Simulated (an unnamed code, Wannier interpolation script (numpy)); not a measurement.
# ZrIr: Hall response under strain, part 2 of 2

How sensitive is the Hall response of ZrIr to the lattice?

unnamed code; PBE, plane waves, spinors with spin–orbit coupling; Wannier interpolation.

So far, spin Hall conductivity: step 4 (interpolation on dense meshes) 307; step 7 (sums over the zone) 909.

## 8. SCF on spinors, the unnamed code

Level of this step: PBE plane-wave DFT on spinors with spin-orbit coupling, PAW potentials (unnamed code).

The cell is changed (volume strain -0.030, counted from the unstrained cell), and the chain is run anew.

The cell differs from the one that the last finished run ended in (a 3.201 → 3.104 Å, b 3.201 → 3.104 Å, c 3.517 → 3.626 Å).

input.yaml reads:

```yaml
crystal:
  lattice:
    - [3.104426, 0.0, 0.0]
    - [0.0, 3.104426, 0.0]
    - [0.0, 0.0, 3.62606478]
  atoms:
    - { symbol: Zr, position: [0.5, 0.5, 0.5] }
    - { symbol: Ir, position: [0.0, 0.0, 0.0] }
kpoints:
  mp_grid: { grid: [7, 7, 6] }
  band_path:
    path:
      - [0.0, 0.0, 0.0]
      - [0.0, 0.5, 0.0]
      - [0.5, 0.5, 0.0]
      - [0.0, 0.0, 0.0]
      - [0.0, 0.0, 0.5]
      - [0.0, 0.5, 0.5]
    npoints: 15
scf:
  occupations: { method: fermi_dirac, width: 0.05 }
  n_extra_bands: 25
  max_iter: 120
hamiltonian:
  xc: pbe
magnetization:
  noncollinear: true
  spin_orbit: true
output:
  write_bands: true
  eigenvalues: true
checkpoint:
  write: ck
```

Command:

```sh
$ dft run input.yaml --threads 4 --pin off --max-ram 9216MiB --backend cpu --events-out ev --progress --plain --runs-dir out
```

Numbers of over 12 decimals in the logs are rounded to 6 here.

The log of the run:

```text
[...]
Crystal: 2 atoms, lattice volume = 34.946 Å³
Basis set: ecut = 420 eV, 685 PW (Γ)
Bands: 54, of which v1, the nominal top of the filled ones, is band 29 counted from 1 (28 counted from 0)
Symmetry: 16 space group operations + 16 with time reversal
[...]
k-points: 40 of 294
Projection manifold: j_resolved (fully-relativistic pseudo-atomic orbitals)
[...]
k-point 0: bands = [... 25 lower, 17.4483, 18.4321, 18.4321, 20.3929, 20.3929, 22.0501, 22.0501, 24.5766, ... 21 higher]
  k-point 1: bands = [... 25 lower, 17.5452, 18.5149, 18.5149, 19.9098, 19.9098, 21.6008, 21.6008, 23.3584, ... 21 higher]
  k-point 2: bands = [... 25 lower, 17.7929, 18.6633, 18.6633, 18.9552, 18.9552, 19.9296, 19.9296, 21.9673, ... 21 higher]
  k-point 39: bands = [... 25 lower, 17.5667, 17.6930, 17.6930, 18.8351, 18.8351, 20.1589, 20.1589, 23.8833, ... 21 higher]
[key lines of the parts left out:]
SCF converged after 8 iterations
Magnetization: |M| = 0.0000 μB,  M = (+0.0000, +0.0000, +0.0000) μB
Free energy (F): -16153.424951 eV
Fermi energy:    19.927098 eV
```

Run time: 4.4 s. Hardware: 4 threads of AMD EPYC 9R14 (Zen 4), shared host; peak memory 0.61 GiB; 17 s of CPU time.

Read from the output:

* Fermi energy: 19.93 eV

The run, held to time reversal, converged; its Fermi energy lies at 19.93 eV on this program's zero.

## 9. Overlaps and projections

The Wannier step is made anew for this run.

Trial orbitals: Zr 5s, Zr 5p, Zr 4d, Ir 6s, Ir 6p and Ir 5d (36 spinor functions). The windows are counted from the Fermi energy of the run before: outer to 37.0 eV above it, frozen to 3.0 eV.

input.yaml, the sections that differ from step 8:

```yaml
kpoints:
  mp_grid: { grid: [7, 7, 6] }
checkpoint:
  read: ck
output:
  wannier:
    kmesh: [5, 5, 4]
    projections:
      - { species: Zr, l: s, shell: 5 }
      - { species: Zr, l: p, shell: 5 }
      - { species: Zr, l: d, shell: 4 }
      - { species: Ir, l: s, shell: 6 }
      - { species: Ir, l: p, shell: 6 }
      - { species: Ir, l: d, shell: 5 }
    seedname: w
    disentanglement: { window: [11.57, 56.87], frozen_window: [11.57, 22.93] }
# crystal, scf, hamiltonian, magnetization: as in step 8
```

The log of the run:

```text
[...]
Crystal: 2 atoms, lattice volume = 34.946 Å³
Basis set: ecut = 420 eV, 685 PW (Γ)
Bands: 54, of which v1, the nominal top of the filled ones, is band 29 counted from 1 (28 counted from 0)
Symmetry: 16 space group operations + 16 with time reversal
[...]
k-points: 40 of 294
Projection manifold: j_resolved (fully-relativistic pseudo-atomic orbitals)
[...]
k-point 0: bands = [... 25 lower, 17.4483, 18.4321, 18.4321, 20.3929, 20.3929, 22.0501, 22.0501, 24.5765, ... 21 higher]
  k-point 1: bands = [... 25 lower, 17.5452, 18.5149, 18.5149, 19.9098, 19.9098, 21.6008, 21.6008, 23.3584, ... 21 higher]
  k-point 2: bands = [... 25 lower, 17.7929, 18.6633, 18.6633, 18.9552, 18.9552, 19.9296, 19.9296, 21.9673, ... 21 higher]
  k-point 39: bands = [... 25 lower, 17.5667, 17.6930, 17.6930, 18.8351, 18.8351, 20.1589, 20.1589, 23.8833, ... 21 higher]
[key lines of the parts left out:]
SCF converged after 3 iterations
Magnetization: |M| = 0.0000 μB,  M = (+0.0000, +0.0000, +0.0000) μB
Free energy (F): -16153.424951 eV
Fermi energy:    19.927095 eV
```

It took 15 s on 4 threads; peak memory 0.97 GiB; 49 s of CPU time.

The run wrote the overlaps, projections and energies for the next step.

## 10. Berry-phase sums

The script again builds its own model from the overlaps and sums it.

berry.in reads:

```
seed = w
model = projections
fermi_energy = 19.92710
temperature = 100
threads = 4
electrons = 13
meshes = 20 20 16  45 45 36  70 70 56
reduce_mesh = true
outer_window = 11.57 56.37
frozen_window = 11.57 22.93
subspace_iterations = 15
spread_steps = 150
start = atomic
broadening = 0.1
bands_file = bands.tsv
path = 0 0 0  0 0.5 0  0.5 0.5 0  0 0 0  0 0 0.5  0 0.5 0.5
check_window = 1.5
```

Command:

```sh
$ python berry.py berry.in
```

The log of the run:

```text
Wannier interpolation of Berry-phase quantities

 bands 88, functions 36, k-points 100 (5 5 4), neighbours 6
 states in the outer window: 62 to 70; frozen: 16 to 22
 subspace: Omega_I = 35.4098 A^2 after 15 iterations; least singular value of the projections 5.42e-02; spread descent 150 steps; share on the trial orbitals 0.9866
 total spread 43.0541 A^2
   n      centre (A)                     spread (A^2)
   1    1.5285    2.3941    1.8131     1.4352
   2    2.3841    1.4800    1.8130     1.4348
   3    1.5524    1.5521    0.8654     1.3307
   4    1.5525    1.5528    2.7612     1.3302
   5    2.3960    1.5758    1.8132     1.4353
   6    0.7071    1.5466    1.8130     1.4300
[...]
sums are averaged over 32 operations of the point group (16 with time reversal)
 Fermi level of the model for 13 electrons at 100 K: 19.9530 eV (+26 meV from the typed one)

 bands on the path within 1.5 eV of the Fermi level: miss against the run's own, r.m.s. 40.1 meV, largest 265 meV (705 levels)
 model ready after 18 s

 anomalous Hall conductivity at the Fermi level (S/cm)
   mesh            T = 0: yz          zx          xy    |  T: yz          zx          xy       seconds   points summed
   20   20   16          0.0         0.0         0.0  |         0.0         0.0         0.0       3.6      6400
   45   45   36          0.0         0.0         0.0  |         0.0         0.0         0.0       3.9      7500
   70   70   56          0.0         0.0         0.0  |         0.0         0.0         0.0      14.5     28800
 mesh 20 20 16: spin Hall z:xy x:yz y:zx     265.7     276.7     279.7; orbital    3682.5    3816.9    3530.2; Nernst   0.000   0.000   0.000
 mesh 45 45 36: spin Hall z:xy x:yz y:zx     262.0     233.9     269.5; orbital    3548.8    3683.9    3496.6; Nernst   0.000   0.000   0.000
 mesh 70 70 56: spin Hall z:xy x:yz y:zx     273.1     243.4     281.2; orbital    3596.6    3717.7    3536.6; Nernst   0.000   0.000   0.000
 largest part removed by the averaging on the shifted mesh 20 20 16 (noise of model and mesh): ahc 8, shc 119, ohc 303

 at the Fermi level, T = 100 K: states below 12.999, density of states 2.032 /eV a cell
[...]
plasma energies xx yy zz (eV):    5.729    5.729    7.065
[...]
spin Hall conductivity ((hbar/e) S/cm); rows current, columns field
   x         0.0        0.0        0.0
             0.0        0.0      243.4
             0.0     -281.2        0.0
   y         0.0        0.0     -243.4
             0.0        0.0        0.0
           281.2        0.0        0.0
   z         0.0      273.1        0.0
          -273.1        0.0        0.0
             0.0        0.0        0.0
 orbital (atom-centred) Hall conductivity ((hbar/e) S/cm); rows current, columns field
   x         0.0        0.0        0.0
             0.0        0.0     3717.7
             0.0    -3536.6        0.0
   y         0.0        0.0    -3717.7
             0.0        0.0        0.0
          3536.6        0.0        0.0
   z         0.0     3596.6        0.0
         -3596.6        0.0        0.0
             0.0        0.0        0.0
[...]
done after 40 s
```

Run time: 40 s. Hardware: 4 threads; peak memory 0.45 GiB; 1.8 min of CPU time.

Counting electrons on the dense mesh moves the Fermi energy by +26 meV from the typed one; the mesh and smearing of the self-consistent run and the miss of the model all enter. All sums of the script use the moved value.

The model follows the run's bands within 1.5 eV of the Fermi energy to 40 meV r.m.s. and 265 meV at worst, inside the 50 and 400 meV that were set as limits.

On the meshes from coarse to fine the spin Hall component z:xy at 100 K reads 266, 262 and 273 (hbar/e) S/cm. The last step changes it by about 4 %.

## 11. The runs together

```csv
run,spin Hall conductivity ((hbar/e) S/cm),"miss along the path near the Fermi energy, r.m.s. (eV)",core-minutes
unstrained,307,0.00917,4.8
axial strain -0.040,909,0.0420,3.5
volume strain -0.030,273,0.0401,4.0
```

The runs together, line y:zx. Table of spin Hall conductivity, y:zx by shift of the Fermi energy, zero at the neutral filling; values in (hbar/e) S/cm:

```csv
shift of the Fermi energy (eV),unstrained,axial strain -0.040,volume strain -0.030
-1.50,1188,610,1283
-1.40,1224,793,1173
-1.35,1165,916,1064
-1.25,975,1163,876
-1.20,877,1186,777
-1.10,704,1018,652
-1.00,560,768,526
-0.95,512,672,488
-0.85,449,556,439
-0.75,410,499,401
-0.70,395,481,389
-0.60,372,469,359
-0.55,365,470,355
-0.45,348,504,334
-0.35,331,579,318
-0.30,324,630,309
-0.20,305,735,284
-0.10,311,726,280
-0.05,297,709,299
0.00,270,694,281
0.05,231,646,254
0.10,236,580,227
0.20,84,445,131
0.30,46,383,6.2
0.35,93.2,281,-0.9
0.45,249,151,1.9
0.55,198,174,64.1
0.60,205,211,53
0.70,194,271,70.8
0.75,190,300,115
0.85,263,375,175
0.95,239,421,193
1.00,213,453,195
1.10,110,513,119
1.20,102,447,48.7
1.25,197,370,89
1.35,312,200,261
1.40,288,230,256
1.50,248,322,224
```

The three components z:xy, x:yz and y:zx, in (ħ/e) S/cm:

```csv
run,z:xy,x:yz,y:zx
unstrained,307,251,270
axial strain -0.040,909,594,694
volume strain -0.030,273,243,281
```

## 12. Summary of results

| Item | Value |
| --- | --- |
| spin Hall conductivity z:xy, unstrained | 307 (hbar/e) S/cm |
| spin Hall conductivity z:xy, axial strain -0.040 | 909 (hbar/e) S/cm |
| spin Hall conductivity z:xy, volume strain -0.030 | 273 (hbar/e) S/cm |

In words: The component that moves most, z:xy, spans 273 to 909 (ħ/e) S/cm over the 3 runs whose values stand. Atoms moved with the cell and were not relaxed. The key l_leaves_out is set in some of the runs alone, so the orbital Hall values in their logs rest on different operators. Some of the Wannier steps also ran the program's own minimisation, which adds to their cost and isn't used in the sums. Axial strain changes the main axis by the stated share at fixed volume. Only the intrinsic part is computed; wherever there are carriers, scattering adds side-jump and skew parts of either sign. The cell comes from a database of computed structures and need not be a phase that has been made.

[Logs and program files are shortened in this print: banners, set-up blocks, solver, clock and traceback lines can be left out without a mark of their own.]

[Logs are printed without paths, hosts, clocks, repeated set-up lines and the standing remarks that a program may print on its own settings, such as how far it seeks lower states.]

[Hosts, paths, dates, database ids (printed as entryN), source tags and the programs' standing remarks are cut or masked in the printed files.]

[Where a cell is said to come from a database of computed structures, the database is the Materials Project.]

[Lattice constants of own cells that a recipe calls measured were typed without a cited source.]
